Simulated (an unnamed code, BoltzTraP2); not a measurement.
## Bi2Se3: deformation potentials from strained cells

Wanted: volume and shear deformation potentials of Bi2Se3, with elastic constants from the same runs.

Main program and level: unnamed code; DFT PBEsol, scalar-relativistic, plane waves, PAW.

The experiments to compare with:

For Bi2Se3, rhombohedral tetradymite type (quoted from earlier work), “Nuclear magnetic resonance as a probe of electronic states of Bi2Se3” (2013, arxiv:1304.6768) quotes earlier work: effective mass (conduction electron effective mass from ARPES) 0.19 m0 [literature ARPES value used as input to the Pauli susceptibility; sample doping and …].

Most raw output is cut from this account.

## 1. The structure

It takes space group R-3m (No. 166, trigonal). The conventional cell has a = 4.143 Å, b = 4.143 Å, c = 28.636 Å, α = 90.00°, β = 90.00°, γ = 120.00°. Nearest to Bi lie 6 Se at 2.85 to 3.07 Å. Nearest to Se lie 6 Bi at 3.07 Å. Se has 3 Bi at 2.85 Å nearest. Farther neighbours and most contacts between anions are not listed.

## 2. The cell as tabulated

The cell keeps its given size, so that the results do not carry the functional's error in volume. The ions relax in it.

input.yaml reads:

```yaml
crystal:
  lattice:
    - [2.0715, 1.195981, 9.545333]
    - [-2.0715, 1.195981, 9.545333]
    - [0.0, -2.391962, 9.545333]
  atoms:
    - { symbol: Bi, position: [0.4008, 0.4008, 0.4008] }
    - { symbol: Bi, position: [0.5992, 0.5992, 0.5992] }
    - { symbol: Se, position: [1.0, 0.0, 0.0] }
    - { symbol: Se, position: [0.2117, 0.2117, 0.2117] }
    - { symbol: Se, position: [0.7883, 0.7883, 0.7883] }
kpoints:
  mp_grid: { grid: [12, 12, 12] }
hamiltonian:
  xc: pbesol
scf:
  occupations: { method: gaussian, width: 0.01 }
output:
  forces: true
  stress: true
  eigenvalues: true
  populations: true
  write_density: true
  write_potential: true
  elf: true
  volumetric_format: npy
relax:
  adjacent_minimum: "off"
  f_tol: 0.001
  max_steps: 60
```

Command:

```
$ dft run input.yaml --threads 4 --pin off --max-ram 16384MiB --backend cpu --events-out ev --progress --plain --runs-dir out
```

It took 71 s on 4 threads of Arm Neoverse V2, shared host; peak memory 1.1 GiB; 4.7 min of CPU time.

The steps of the relaxation:

```
step  energy less that of the first step (eV)  largest force component (eV/Å)
   1                                   0.0000                          0.1517
   2                                   0.0025                          0.2258
   3                                  -0.0026                          0.0022
   4                                  -0.0026                          0.0004
```

Relaxation step 2 was tried and not accepted.

The run keeps the 12 symmetry operations that it works with, so distortions that break them were not tested.

The atoms that moved most (Å):

```
atom     dx     dy      dz  length
 Bi1  0.000  0.000  -0.020   0.020
 Bi2  0.000  0.000   0.020   0.020
 Se4  0.000  0.000   0.010   0.010
 Se5  0.000  0.000  -0.010   0.010
```

Final coordinates:

```xyz
5
Lattice="2.0715 1.1960 9.5453 -2.0715 1.1960 9.5453 0.0000 -2.3920 9.5453" Properties=species:S:1:pos:R:3 pbc="T T T"
Bi    0.0000    0.0000   11.4570
Bi    0.0000    0.0000   17.1790
Se    2.0715    1.1960    9.5453
Se    0.0000    0.0000    6.0719
Se    0.0000    0.0000   22.5641
```

Numbers from this step:

| Property | Result |
| --- | --- |
| free energy | -40758.5137 eV |
| pressure | -0.2735 GPa |
| energy per atom | -8151.7027 eV |
| volume per atom | 28.38 Å³ |
| VBM k | 0, 0, 0 |
| CBM k | 0, 0, 0 |
| gap on the ground-state mesh | 0.1272 eV |
| direct gap on the ground-state mesh | 0.1272 eV |

The relaxation ends 0.5 meV an atom lower, with a largest force component of 3.5e-4 eV/Å.

## 3. Effective masses

Central differences along 13 directions give the curvature at each extremum. Two step lengths are used, which the caption names.

input.yaml reads:

```yaml
crystal:
  lattice:
    - [2.0714999284, 1.1959810413, 9.545333]
    - [-2.0714999284, 1.1959810413, 9.545333]
    - [0.0, -2.3919620826, 9.545333]
  atoms:
    - { symbol: Bi, position: [0.4000915469, 0.4000915469, 0.4000915469] }
    - { symbol: Bi, position: [0.5999084531, 0.5999084531, 0.5999084531] }
    - { symbol: Se, position: [1.0, 0.0, 0.0] }
    - { symbol: Se, position: [0.2120380909, 0.2120380909, 0.2120380909] }
    - { symbol: Se, position: [0.7879619091, 0.7879619091, 0.7879619091] }
kpoints:
  mp_grid: { grid: [12, 12, 12] }
hamiltonian:
  xc: pbesol
scf:
  occupations: { method: gaussian, width: 0.01 }
  n_extra_bands: 11
output:
  eigenvalues: true
  eigenstates:
    kpoints:
      - [0.0, 0.0, 0.0]
      - [0.002637516, -0.002637516, 0.0]
      - [0.00152277, 0.00152277, -0.003045541]
      - [0.012153495, 0.012153495, 0.012153495]
      - [0.002941766, -0.000788244, -0.002153522]
      - [0.000788244, -0.002941766, 0.002153522]
      - [0.010458824, 0.006728814, 0.008593819]
      - [-0.006728814, -0.010458824, -0.008593819]
      [... 257 more points cut here ...]
checkpoint:
  read: start.run
  write: ck
  compress: false
  write_wavefunctions: false
  write_every: 100000
```

Run time: 28 s. Hardware: 4 threads; peak memory 1.1 GiB.

This step gave:

```yaml
gap: 0.1272 eV
least_direct_gap_at_the_extrema: 0.1272 eV
```

Principal masses from central differences at 0.008 and 0.03 1/Å; none where several bands meet, where no mass tensor could be fitted or where the gap at the point is too small for a parabola; further search points (duplicates, points on the flank of a listed extremum, points without a mass tensor) are left out. Band extrema:

```
      band             point      k1      k2      k3  valleys in the zone  degeneracy  E - E_VBM (eV)  direct gap there (eV)  m1 (m_e)  m2 (m_e)  m3 (m_e)  DOS mass of one valley (m_e)  conductivity mass (m_e)  non-parabolicity (1/eV)
conduction                 Γ       0       0       0                    1           1          0.1272                 0.1272    0.0873    0.0898    0.0898                         0.089                    0.089                      3.6
conduction  (0.18,0.18,0.48)  0.1823  0.1823  0.4849                    6           1          0.7584                  1.075     0.106     0.156     0.565                         0.211                    0.171                      1.2
conduction                 L       0       0    -0.5                    3           1          0.7912                  1.353    0.0963     0.156       3.9                         0.388                    0.176                     0.98
   valence                 Γ       0       0       0                    1           1               0                 0.1272    0.0869     0.151     0.151                         0.126                    0.121                      5.7
```

The refined gap is 0.127 eV, within a few meV of the value on the ground-state mesh. Spin–orbit coupling is left out, and with these heavy atoms it can move the edges and change the masses.

## 4. Strained cell: uniform, +0.5 %

Uniform scaling of the cell gives the volume potentials and the stiffness against it.

The cell differs from the one that the last finished run ended in (a 9.840 → 9.890 Å, b 9.840 → 9.890 Å, c 9.840 → 9.890 Å).

input.yaml reads:

```yaml
crystal:
  lattice:
    - [2.0818574281, 1.2019609465, 9.593059665]
    - [-2.0818574281, 1.2019609465, 9.593059665]
    - [0.0, -2.403921893, 9.593059665]
  atoms:
    - { symbol: Bi, position: [0.4000915469, 0.4000915469, 0.4000915469] }
    - { symbol: Bi, position: [0.5999084531, 0.5999084531, 0.5999084531] }
    - { symbol: Se, position: [1.0, 0.0, 0.0] }
    - { symbol: Se, position: [0.2120380909, 0.2120380909, 0.2120380909] }
    - { symbol: Se, position: [0.7879619091, 0.7879619091, 0.7879619091] }
kpoints:
  mp_grid: { grid: [9, 9, 9] }
hamiltonian:
  xc: pbesol
scf:
  occupations: { method: gaussian, width: 0.01 }
  n_extra_bands: 7
output:
  forces: true
  stress: true
  eigenvalues: true
  eigenstates:
    kpoints:
      - [0.0, 0.0, 0.0]
      - [-0.182270847, -0.182270847, -0.48487083]
      - [-0.182270847, -0.48487083, -0.182270847]
      - [-0.48487083, -0.182270847, -0.182270847]
      - [0.0, 0.0, 0.5]
      - [0.0, 0.5, 0.0]
      - [0.5, 0.0, 0.0]
      - [0.0, 0.0, 0.0]
  write_potential: true
  volumetric_format: npy
relax:
  adjacent_minimum: "off"
  f_tol: 0.002
  max_steps: 30
```

Wall time 31 s (4 threads); peak memory 0.75 GiB.

The steps of the relaxation:

```
step  energy less that of the first step (eV)  largest force component (eV/Å)
   1                                   0.0000                          0.1096
   2                                  -0.0020                          0.0658
   3                                  -0.0027                          0.0041
   4                                  -0.0027                          0.0001
```

The run keeps the 12 symmetry operations that it works with, so distortions that break them were not tested.

The atoms that moved most (Å):

```
atom     dx     dy      dz  length
 Se5  0.000  0.000  -0.029   0.029
 Se4  0.000  0.000   0.029   0.029
 Bi2  0.000  0.000   0.012   0.012
 Bi1  0.000  0.000  -0.012   0.012
```

Final coordinates:

```
Bi Se
1.0
     2.08186    1.20196    9.59306
    -2.08186    1.20196    9.59306
     0.00000   -2.40392    9.59306
Bi Se
2 3
Direct
  0.39967 0.39967 0.39967
  0.60033 0.60033 0.60033
  0.00000 0.00000 0.00000
  0.21304 0.21304 0.21304
  0.78696 0.78696 0.78696
```

From the run's Fermi level; bands 1 to 39 are filled. Levels at the listed points:

```
     k1       k2       k3  band 37 (eV)  band 38 (eV)  band 39 (eV)  band 40 (eV)  band 41 (eV)  band 42 (eV)
      0        0        0        -1.243        -1.243       -0.0789        0.0789          1.33          1.33
-0.1823  -0.1823  -0.4849        -1.179        -1.046       -0.3652        0.7454         1.923         1.984
-0.1823  -0.4849  -0.1823        -1.179        -1.046       -0.3652        0.7454         1.923         1.984
-0.4849  -0.1823  -0.1823        -1.179        -1.046       -0.3652        0.7454         1.923         1.984
      0        0      0.5         -2.08        -1.259       -0.6151        0.7817         1.909         2.935
      0      0.5        0         -2.08        -1.259       -0.6151        0.7817         1.909         2.935
    0.5        0        0         -2.08        -1.259       -0.6151        0.7817         1.909         2.935
      0        0        0        -1.243        -1.243       -0.0789        0.0789          1.33          1.33
```

The pressure is -0.77 GPa.

First to last step the energy falls by 0.003 eV; the largest move, 0.029 Å, is that of Se5 and 1 other atom alike.

## 5. Strained cell: uniform, -0.5 %

The same strain reversed: the difference of the two runs gives the linear term.

The cell differs from the one that the last finished run ended in (a 9.890 → 9.791 Å, b 9.890 → 9.791 Å, c 9.890 → 9.791 Å).

input.yaml, as its differences from that of step 4:

```diff
@@ -2,5 +2,5 @@
   lattice:
-    - [2.0818574281, 1.2019609465, 9.593059665]
-    - [-2.0818574281, 1.2019609465, 9.593059665]
-    - [0.0, -2.403921893, 9.593059665]
+    - [2.0611424288, 1.1900011361, 9.497606335]
+    - [-2.0611424288, 1.1900011361, 9.497606335]
+    - [0.0, -2.3800022722, 9.497606335]
   atoms:
```

The job ended after 28 s (4 threads; peak memory 0.74 GiB; 1.8 min of CPU time).

The steps of the relaxation:

```
step  energy less that of the first step (eV)  largest force component (eV/Å)
   1                                   0.0000                          0.1205
   2                                  -0.0016                          0.0911
   3                                  -0.0030                          0.0064
   4                                  -0.0030                          0.0018
```

The run keeps the 12 symmetry operations that it works with, so distortions that break them were not tested.

The atoms that moved most (Å):

```
atom     dx     dy      dz  length
 Se4  0.000  0.000  -0.029   0.029
 Se5  0.000  0.000   0.029   0.029
 Bi1  0.000  0.000   0.012   0.012
 Bi2  0.000  0.000  -0.012   0.012
```

The relaxed structure:

```xyz
5
Lattice="2.0611 1.1900 9.4976 -2.0611 1.1900 9.4976 0.0000 -2.3800 9.4976" Properties=species:S:1:pos:R:3 pbc="T T T"
Bi    0.0000    0.0000   11.4117
Bi    0.0000    0.0000   17.0811
Se    2.0611    1.1900    9.4976
Se    0.0000    0.0000    6.0127
Se    0.0000    0.0000   22.4801
```

From the run's Fermi level; bands 1 to 39 are filled. Levels at the listed points:

```
     k1       k2       k3  band 37 (eV)  band 38 (eV)  band 39 (eV)  band 40 (eV)  band 41 (eV)  band 42 (eV)
      0        0        0        -1.311        -1.311       -0.0494        0.0494         1.245         1.245
-0.1823  -0.1823  -0.4849        -1.258        -1.124       -0.3937        0.6427         1.782         1.826
-0.1823  -0.4849  -0.1823        -1.258        -1.124       -0.3937        0.6427         1.782         1.826
-0.4849  -0.1823  -0.1823        -1.258        -1.124       -0.3937        0.6427         1.782         1.826
      0        0      0.5        -2.366        -1.342       -0.6355        0.6728         1.732         2.848
      0      0.5        0        -2.366        -1.342       -0.6355        0.6728         1.732         2.848
    0.5        0        0        -2.366        -1.342       -0.6355        0.6728         1.732         2.848
      0        0        0        -1.311        -1.311       -0.0494        0.0494         1.245         1.245
```

The pressure is 0.26 GPa.

First to last step the energy falls by 0.003 eV; the largest move, 0.029 Å, is that of Se4 and 1 other atom alike.

## 6. Strained cell: along x, +0.5 %

A stretch along x gives the potentials and stresses for that axis.

The cell differs from the one that the last finished run ended in (a 9.791 → 9.843 Å, b 9.791 → 9.843 Å, c 9.791 → 9.840 Å).

input.yaml, as its differences from that of step 5:

```diff
@@ -2,5 +2,5 @@
   lattice:
-    - [2.0611424288, 1.1900011361, 9.497606335]
-    - [-2.0611424288, 1.1900011361, 9.497606335]
-    - [0.0, -2.3800022722, 9.497606335]
+    - [2.0818574281, 1.1959810413, 9.545333]
+    - [-2.0818574281, 1.1959810413, 9.545333]
+    - [0.0, -2.3919620826, 9.545333]
   atoms:
```

It took 61 s on 4 threads; peak memory 1.1 GiB; 4 min of CPU time.

Step by step:

```
step  energy less that of the first step (eV)  largest force component (eV/Å)
   1                                   0.0000                          0.0289
   2                                  -0.0002                          0.0217
   3                                  -0.0003                          0.0015
   4                                  -0.0003                          0.0015
```

The run keeps the 4 symmetry operations that it works with, so distortions that break them were not tested.

The relaxed structure:

```xyz
5
Lattice="2.0819 1.1960 9.5453 -2.0819 1.1960 9.5453 0.0000 -2.3920 9.5453" Properties=species:S:1:pos:R:3 pbc="T T T"
Bi    0.0000    0.0033   11.4547
Bi    0.0000   -0.0033   17.1813
Se    2.0819    1.1960    9.5453
Se    0.0000   -0.0065    6.0786
Se    0.0000    0.0065   22.5574
```

From the run's Fermi level; bands 1 to 39 are filled. Levels at the listed points:

```
     k1       k2       k3  band 37 (eV)  band 38 (eV)  band 39 (eV)  band 40 (eV)  band 41 (eV)  band 42 (eV)
      0        0        0        -1.277        -1.253        -0.064         0.064         1.287         1.308
-0.1823  -0.1823  -0.4849        -1.216        -1.058        -0.382        0.6942         1.861         1.933
-0.1823  -0.4849  -0.1823        -1.193        -1.058       -0.3598        0.7247         1.883         1.937
-0.4849  -0.1823  -0.1823        -1.193        -1.058       -0.3598        0.7247         1.883         1.937
      0        0      0.5        -2.177        -1.298       -0.6327        0.7222         1.831         2.888
      0      0.5        0        -2.164        -1.272       -0.6024        0.7599         1.862         2.922
    0.5        0        0        -2.164        -1.272       -0.6024        0.7599         1.862         2.922
      0        0        0        -1.277        -1.253        -0.064         0.064         1.287         1.308
```

First to last step the energy falls by 0.000 eV; the largest move, 0.009 Å, is that of Se5 and 1 other atom alike.

## 7. Strained cell: along x, -0.5 %

The cell differs from the one that the last finished run ended in (γ 24.4 → 24.2°; other edges change by under 0.2 %).

input.yaml, as its differences from that of step 6:

```diff
@@ -2,4 +2,4 @@
   lattice:
-    - [2.0818574281, 1.1959810413, 9.545333]
-    - [-2.0818574281, 1.1959810413, 9.545333]
+    - [2.0611424288, 1.1959810413, 9.545333]
+    - [-2.0611424288, 1.1959810413, 9.545333]
     - [0.0, -2.3919620826, 9.545333]
```

Wall time 64 s (4 threads); peak memory 1.1 GiB; 4.2 min of CPU time.

Step by step:

```
step  energy less that of the first step (eV)  largest force component (eV/Å)
   1                                   0.0000                          0.0357
   2                                  -0.0002                          0.0264
   3                                  -0.0004                          0.0021
   4                                  -0.0004                          0.0005
```

The run keeps the 4 symmetry operations that it works with, so distortions that break them were not tested.

The atoms that moved most (Å):

```
atom     dx      dy      dz  length
 Se4  0.000   0.007  -0.008   0.011
 Se5  0.000  -0.007   0.008   0.011
```

Final coordinates:

```
Bi Se
1.0
     2.06114    1.19598    9.54533
    -2.06114    1.19598    9.54533
     0.00000   -2.39196    9.54533
Bi Se
2 3
Direct
  0.39972 0.39972 0.40118
  0.60028 0.60028 0.59882
  0.00000 0.00000 0.00000
  0.21266 0.21266 0.20992
  0.78734 0.78734 0.79008
```

From the run's Fermi level; bands 1 to 39 are filled. Levels at the listed points:

```
     k1       k2       k3  band 37 (eV)  band 38 (eV)  band 39 (eV)  band 40 (eV)  band 41 (eV)  band 42 (eV)
      0        0        0        -1.302        -1.277       -0.0631        0.0631         1.268         1.288
-0.1823  -0.1823  -0.4849        -1.221        -1.115       -0.3783        0.6926         1.845         1.876
-0.1823  -0.4849  -0.1823        -1.245        -1.114       -0.4015        0.6619         1.819         1.873
-0.4849  -0.1823  -0.1823        -1.245        -1.114       -0.4015        0.6619         1.819         1.873
      0        0      0.5         -2.27        -1.303       -0.6188        0.7311          1.81         2.894
      0      0.5        0        -2.283        -1.331       -0.6498        0.6927         1.778         2.859
    0.5        0        0        -2.283        -1.331       -0.6498        0.6927         1.778         2.859
      0        0        0        -1.302        -1.277       -0.0631        0.0631         1.268         1.288
```

First to last step the energy falls by 0.000 eV; the largest move, 0.011 Å, is that of Se4 and 1 other atom alike.

## 8. Strained cell: along z, +0.5 %

A stretch along z gives the potentials and stresses for that axis.

The cell differs from the one that the last finished run ended in (a 9.838 → 9.887 Å, b 9.838 → 9.887 Å, c 9.840 → 9.887 Å).

input.yaml, as its differences from that of step 7:

```diff
@@ -2,5 +2,5 @@
   lattice:
-    - [2.0611424288, 1.1959810413, 9.545333]
-    - [-2.0611424288, 1.1959810413, 9.545333]
-    - [0.0, -2.3919620826, 9.545333]
+    - [2.0714999284, 1.1959810413, 9.593059665]
+    - [-2.0714999284, 1.1959810413, 9.593059665]
+    - [0.0, -2.3919620826, 9.593059665]
   atoms:
```

It took 28 s on 4 threads; peak memory 0.74 GiB.

From the run's Fermi level; bands 1 to 39 are filled. Levels at the listed points:

```
     k1       k2       k3  band 37 (eV)  band 38 (eV)  band 39 (eV)  band 40 (eV)  band 41 (eV)  band 42 (eV)
      0        0        0        -1.267        -1.267        -0.078         0.078          1.31          1.31
-0.1823  -0.1823  -0.4849        -1.216        -1.102       -0.3922        0.7032         1.875         1.922
-0.1823  -0.4849  -0.1823        -1.216        -1.102       -0.3922        0.7032         1.875         1.922
-0.4849  -0.1823  -0.1823        -1.216        -1.102       -0.3922        0.7032         1.875         1.922
      0        0      0.5         -2.19          -1.3       -0.6421        0.7399         1.845         2.895
      0      0.5        0         -2.19          -1.3       -0.6421        0.7399         1.845         2.895
    0.5        0        0         -2.19          -1.3       -0.6421        0.7399         1.845         2.895
      0        0        0        -1.267        -1.267        -0.078         0.078          1.31          1.31
```

(Continued in part 2 of 2.)

[Launcher and loader lines and one remark on files are left out of these logs.]

[Logs are printed without paths, hosts, clocks, repeated set-up lines and the standing remarks that a program may print on its own settings, such as how far it seeks lower states.]

[Hosts, paths, dates, database ids (printed as entryN), source tags and the programs' standing remarks are cut or masked in the printed files.]
